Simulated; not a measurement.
# Optical spectrum of CaH2S2 (model structure), level by level

Aim: to see which settings the spectrum of CaH2S2 (model structure) depends on, and what each costs. The cell was made here by substitution or stacking, whether or not such a phase is known.

Program: an electronic-structure code. Level of theory: DFT, PBE, plane-wave PAW, default files, scalar-relativistic, independent-particle optical response without local fields. Results are calculated unless marked as measured.

## 1. The starting structure

The cell holds 5 atoms: 1 Ca, 2 S and 2 H. Cell: a = 4.323 Å, b = 4.323 Å, c = 33.654 Å, α = 90.0°, β = 90.0°, γ = 59.2°. All O replaced by S in a single layer of CaH2O2. Vacuum lies along c. The height across the vacuum is the one that the program set for its solve, not the one typed.

Structure file:

```cif
data_structure
_symmetry_space_group_name_H-M 'P 1'
_symmetry_Int_Tables_number 1
_cell_length_a 4.3226
_cell_length_b 4.3226
_cell_length_c 33.6539
_cell_angle_alpha 90.000
_cell_angle_beta 90.000
_cell_angle_gamma 59.240
_cell_volume 540.35
loop_
_atom_site_label
_atom_site_type_symbol
_atom_site_fract_x
_atom_site_fract_y
_atom_site_fract_z
_atom_site_occupancy
Ca1 Ca 0.32933 0.33209 0.29924 1
S2 S 0.00000 0.00000 0.33971 1
S3 S 0.66142 0.66142 0.25877 1
H4 H 0.91172 0.08851 0.37244 1
H5 H 0.57292 0.74970 0.22604 1
```

## 2. Relaxation

Spectra hang on bond lengths, so the cell is first brought to its minimum.

This step: DFT, PBE, plane-wave PAW, default files, scalar-relativistic, relaxation.

Contents of input.yaml:

```yaml
crystal:
  lattice:
    - [4.32261163, 0.0, 0.0]
    - [2.21079506, 3.71447931, 0.0]
    - [0.0, 0.0, 20.14121473]
  atoms:
    - { symbol: Ca, position: [0.32933318, 0.33209018, 0.5] }
    - { symbol: S, position: [0.0, 0.0, 0.56762502] }
    - { symbol: S, position: [0.66142336, 0.66142336, 0.43237498] }
    - { symbol: H, position: [0.91172372, 0.08850572, 0.62230956] }
    - { symbol: H, position: [0.57291764, 0.74969964, 0.37769044] }
  periodic: [true, true, false]
kpoints:
  mp_grid: { grid: [7, 7, 1] }
scf:
  occupations: { method: fermi_dirac, width: 0.05 }
hamiltonian:
  xc: pbe
  pseudopotentials: { kind: paw }
output:
  forces: true
  stress: true
relax:
  f_tol: 0.02
  max_steps: 50
  cell: {}
```

Launch:

```sh
$ dft run input.yaml --threads 4 --pin off --max-ram 8192MiB --backend cpu --events-out ev --progress --plain --runs-dir out
```

Numbers of over 12 decimals in the logs are rounded to 6 here.

What it wrote:

```text
[...]
cell:  # Å, volume = 566.8582 Å³
    - [4.418526, -0.014885, 0]
    - [2.247060, 3.804512, 0]
    - [0, 0, 33.653852]
  atoms:
    - { symbol: Ca, position: [0.295174, 0.366249, 0.299241] }
    - { symbol: S, position: [-0.037040, 0.034085, 0.338240] }
    - { symbol: S, position: [0.627339, 0.698464, 0.260242] }
    - { symbol: H, position: [0.961255, 0.032753, 0.378334] }
    - { symbol: H, position: [0.628671, 0.700169, 0.220148] }
[key lines of the parts left out:]
SCF converged after 6 iterations
Free energy (F): -3657.255433 eV
Fermi energy:    -3.261675 eV
P = ½ c Tr σ = 0.0155 N/m
```

It took 23 s on 4 threads of Intel Xeon Platinum 8375C at 2.90GHz (Ice Lake), shared host; peak memory 0.81 GiB; 86 s of CPU time.

With the open boundary the program solves in a cell lengthened to 33.7 Å along the normal; volumes below are of that cell.

The steps of the relaxation:

```
step  energy less that of the first step (eV)  largest force component (eV/Å)  volume (Å³)
   1                                   0.0000                          7.2773       540.35
   2                                  -1.1260                          1.8811       545.72
   3                                  -1.1271                          1.5268       549.80
   4                                  -1.2437                          0.2087       547.94
   5                                  -1.2489                          0.1175       549.19
   6                                  -1.2546                          0.1333       552.83
   7                                  -1.2615                          0.0077       564.56
   8                                  -1.2618                          0.0011       566.86
  9*                                  -1.2635                          0.0013       566.86
```

Relaxation steps marked * repeat the geometry before them on a plane-wave basis chosen anew for their cell, so energy and pressure can jump there.

The run keeps the 2 symmetry operations that it works with, so distortions that break them were not tested.

```
cell as run  before  after  change
      a (Å)   4.323  4.419  +2.2 %
      b (Å)   4.323  4.419  +2.2 %
      γ (°)   59.24  59.63  +0.7 %
```

The atoms that moved most (Å, along periodic axes as changes of fractional coordinates times the final cell, across vacuum about the mean position):

```
atom      dx      dy      dz  length
  H5   0.135  -0.189  -0.198   0.306
  H4   0.094  -0.213   0.198   0.306
  S3  -0.067   0.141   0.050   0.164
  S2  -0.087   0.130  -0.050   0.164
 Ca1  -0.074   0.130   0.000   0.150
```

Final coordinates:

```xyz
5
Lattice="4.4185 -0.0149 0.0000 2.2471 3.8045 0.0000 0.0000 0.0000 33.6539" Properties=species:S:1:pos:R:3
Ca    2.1272    1.3890   10.0706
S    -0.0871    0.1302   11.3831
S     4.3414    2.6480    8.7582
H     4.3209    0.1103   12.7324
H     4.3511    2.6544    7.4088
```

The relaxation ends with a largest force component of 0.0013 eV/Å.

## 3. Spectrum

The spectrum is a sum over vertical transitions between filled and empty bands at the fixed density, so many empty bands are needed.

This step: DFT, PBE, plane-wave PAW, default files, scalar-relativistic, independent-particle optical response without local fields.

Contents of input.yaml:

```yaml
crystal:
  lattice:
    - [4.4185257886, -0.0148848016, 0.0]
    - [2.2470595394, 3.8045124692, 0.0]
    - [0.0, 0.0, 20.32]
  atoms:
    - { symbol: Ca, position: [0.2951739855, 0.3662493745, 0.5] }
    - { symbol: S, position: [-0.0370401479, 0.0340846297, 0.5645893354] }
    - { symbol: S, position: [0.6273387303, 0.6984635079, 0.4354106646] }
    - { symbol: H, position: [0.9612547189, 0.0327527468, 0.6309929838] }
    - { symbol: H, position: [0.6286706132, 0.7001686411, 0.3690070162] }
kpoints:
  mp_grid: { grid: [7, 7, 1] }
scf:
  occupations: { method: fixed }
hamiltonian:
  xc: pbe
  pseudopotentials: { kind: paw }
output:
  optics:
    e_range: [0, 15]
    de: 0.05
    sigma: 0.1
    nscf_kmesh: { grid: [10, 10, 1] }
    bands: { spectra_wanted_up_to: 15 }
```

What it wrote:

```text
[...]
Crystal: 5 atoms, lattice volume = 342.266 Å³
Basis set: ecut = 420 eV, 6729 PW (Γ)
Bands: 17, of which v1, the nominal top of the filled ones, is band 12 counted from 1 (11 counted from 0)
[...]
k-points: 16 of 49 (time reversal used)
[...]
SCF 1 converged in 9 iterations: F = -3657.255510 eV  dr2 = 2.16e-12
[...]
SCF converged after 9 iterations
Free energy (F): -3657.255510 eV
[...]
Fermi energy:    -3.060721 eV
[...]
(head of the table of spectra)
# eps_inf(xx yy zz) = 1.798695 1.798096 1.765705
# eps_inf_bands = all
# eps_inf_summed_bands(xx yy zz) = 1.793427 1.792824 1.762348
# eps_inf_completed(xx yy zz) = 1.798695 1.798096 1.765705
# k_sum = mesh_cells
# eps2_relative_error = 0.0011
# eps_inf_relative_error = 0.0043
# f_sum_n_eff(xx yy zz) = 18.246317 18.244490 18.879766 of n_electrons = 24.000000
# f_sum_n_eff_momentum_only(xx yy zz) = 20.960086 20.958462 21.886855
# n_bands = 76
# n_bands_set_by = photon_energy
# valid_up_to_ev = 18.674524
# evaluated_top_ev = 61.650000
# all_electron_strengths = true
# band_completion = completed
# lanczos_steps = 6
# wanted_up_to_ev = 15.000000
# change_inside_cells = 0.0002 (estimated)
```

Wall time 29 s (4 threads); peak memory 1.6 GiB.

Read-outs, printed or worked out from the files:

```
static polarisability along x                         : 1.292 Å
onset (0.5 % absorbance, or the direct gap if higher) : 3.854 eV
strongest absorbance peak                             : 7.011 eV
peak absorbance                                       : 12.64 %
least direct gap on the mesh                          : 3.834 eV
bands summed                                          : 76
spectra valid up to                                   : 18.67 eV
program's estimate of the k-sum error in Im epsilon   : 0.11 %
electrons in the f-sum                                : 18.25
```

The absorbance of the free sheet has structure finer than the step of the table below, so its rows give means over 0.5 eV, whole bins alone (the curve runs from 0 to 15 eV). Peaks (eV: height): E ∥ x 5.75: 9.81, 7.00: 12.6, 7.55: 10.7, 8.30: 8.45, 9.45: 9.02, 10.25: 8.33, 13.20: 8.10; E ∥ y 5.70: 9.78, 7.00: 12.7, 7.55: 10.8, 8.30: 8.77, 9.45: 9.07, 10.25: 8.38, 13.20: 8.13.

Table of absorbance of the free sheet by photon energy; means over each step:

```
photon energy (eV)  E ∥ x (%)  E ∥ y (%)
               3.0          0          0
               3.5    0.00533    0.00788
               4.0      0.676      0.681
               4.5       4.07       4.10
               5.0       6.28       6.26
               5.5       6.99       7.05
               6.0       5.99       5.84
               6.5       7.16       7.01
               7.0       10.5       10.6
               7.5       8.85       8.88
               8.0       7.83       8.01
               8.5       6.25       6.17
               9.0       5.96       5.99
               9.5       8.30       8.28
              10.0       6.47       6.42
              10.5       6.41       6.42
              11.0       5.87       5.89
              11.5       5.03       5.07
              12.0       5.40       5.43
              12.5       5.77       5.65
              13.0       7.20       7.14
              13.5       6.48       6.51
              14.0       5.45       5.45
              14.5       4.11       4.12
```

## 4. Functional LDA

Another local or semilocal functional on the same cell shows how much of the result is the choice of functional.

This step: DFT, LDA, plane-wave PAW, default files, scalar-relativistic, independent-particle optical response without local fields.

input.yaml: that of step 3 with these lines changed.

```diff
@@ -16,3 +16,3 @@
 hamiltonian:
-  xc: pbe
+  xc: lda
   pseudopotentials: { kind: paw }
```

What it wrote:

```text
[...]
Crystal: 5 atoms, lattice volume = 342.266 Å³
Basis set: ecut = 420 eV, 6729 PW (Γ)
Bands: 17, of which v1, the nominal top of the filled ones, is band 12 counted from 1 (11 counted from 0)
[...]
k-points: 16 of 49 (time reversal used)
[...]
SCF 1 converged in 9 iterations: F = -3547.187897 eV  dr2 = 3.40e-12
[...]
SCF converged after 9 iterations
Free energy (F): -3547.187897 eV
[...]
Fermi energy:    -3.196929 eV
[...]
(head of the table of spectra)
# eps_inf(xx yy zz) = 1.859956 1.859279 1.796567
# eps_inf_bands = all
# eps_inf_summed_bands(xx yy zz) = 1.854823 1.854142 1.793261
# eps_inf_completed(xx yy zz) = 1.859956 1.859279 1.796567
# k_sum = mesh_cells
# eps2_relative_error = 0.0009
# eps_inf_relative_error = 0.0042
# f_sum_n_eff(xx yy zz) = 18.242819 18.240947 18.854441 of n_electrons = 24.000000
# f_sum_n_eff_momentum_only(xx yy zz) = 21.096885 21.095295 22.007216
# n_bands = 76
# n_bands_set_by = photon_energy
# valid_up_to_ev = 18.718441
# evaluated_top_ev = 61.150000
# all_electron_strengths = true
# band_completion = completed
# lanczos_steps = 6
# wanted_up_to_ev = 15.000000
# change_inside_cells = 0.0002 (estimated)
```

The job ended after 29 s (4 threads; peak memory 1.6 GiB; 1.9 min of CPU time).

Numbers from this step:

| Quantity | Value |
| --- | --- |
| static polarisability along x | 1.391 Å |
| onset (0.5 % absorbance, or the direct gap if higher) | 3.736 eV |
| strongest absorbance peak | 6.908 eV |
| peak absorbance | 12.35 % |
| least direct gap on the mesh | 3.736 eV |
| spectra valid up to | 18.72 eV |
| program's estimate of the k-sum error in Im epsilon | 0.09 % |
| electrons in the f-sum | 18.24 |

The absorbance of the free sheet, E ∥ x has structure finer than the step of the table below, so its rows give means over 0.25 eV, whole bins alone (the curve runs from 0 to 15 eV). Peaks (eV: height): base run 5.750: 9.81, 7.000: 12.6, 7.550: 10.7, 8.300: 8.45, 9.450: 9.02, 10.250: 8.33, 13.200: 8.10; functional LDA 5.550: 8.94, 6.900: 12.3, 7.450: 11.1, 9.150: 10.1, 10.050: 8.17, 11.750: 7.24, 13.000: 8.57.

The runs together, line E ∥ x. Table of absorbance of the free sheet, E ∥ x by photon energy; means over each step:

```
photon energy (eV)  base run (%)  functional LDA (%)
              3.25             0                   0
              3.50        1.3e-4             0.00828
              3.75         0.171               0.658
              4.00         0.830                1.24
              4.25         0.848                4.16
              4.50          4.82                6.25
              4.75          5.91                6.28
              5.00          6.30                6.52
              5.25          6.28                6.48
              5.50          6.34                8.32
              5.75          8.74                7.29
              6.00          5.24                5.61
              6.25          5.46                6.01
              6.50          6.46                8.37
              6.75          10.1                10.2
              7.00          11.5                10.3
              7.25          8.32                7.74
              7.50          9.40                10.0
              7.75          8.54                8.60
              8.00          7.43                7.85
              8.25          8.32                7.89
              8.50          6.37                5.02
              8.75          3.70                3.76
              9.00          5.86                7.79
              9.25          8.51                9.44
              9.50          8.66                7.08
              9.75          6.78                5.39
             10.00          6.36                7.50
             10.25          7.41                6.24
             10.50          6.08                5.23
             10.75          5.64                5.23
             11.00          5.83                6.48
             11.25          5.80                4.78
             11.50          4.86                4.72
             11.75          5.53                6.51
             12.00          5.69                5.22
             12.25          4.34                4.70
             12.50          5.93                5.08
             12.75          6.62                6.32
             13.00          7.17                8.24
             13.25          7.77                6.28
             13.50          6.34                6.12
             13.75          5.80                5.27
             14.00          5.38                5.11
             14.25          4.86                4.35
             14.50          4.01                3.91
             14.75          3.86                3.67
```

The static polarisability goes from 1.29 to 1.39 Å, the least direct gap goes from 3.83 to 3.74 eV, the onset goes from 3.85 to 3.74 eV and the strongest peak goes from 7.01 to 6.91 eV, at about the same cost.

(Part 1 of 2 ends here.)

[Logs are printed without paths, hosts, clocks, repeated set-up lines and the standing remarks that a program may print on its own settings, such as how far it seeks lower states.]

[Hosts, paths, dates, database ids (printed as entryN), source tags and the programs' standing remarks are cut or masked in the printed files.]
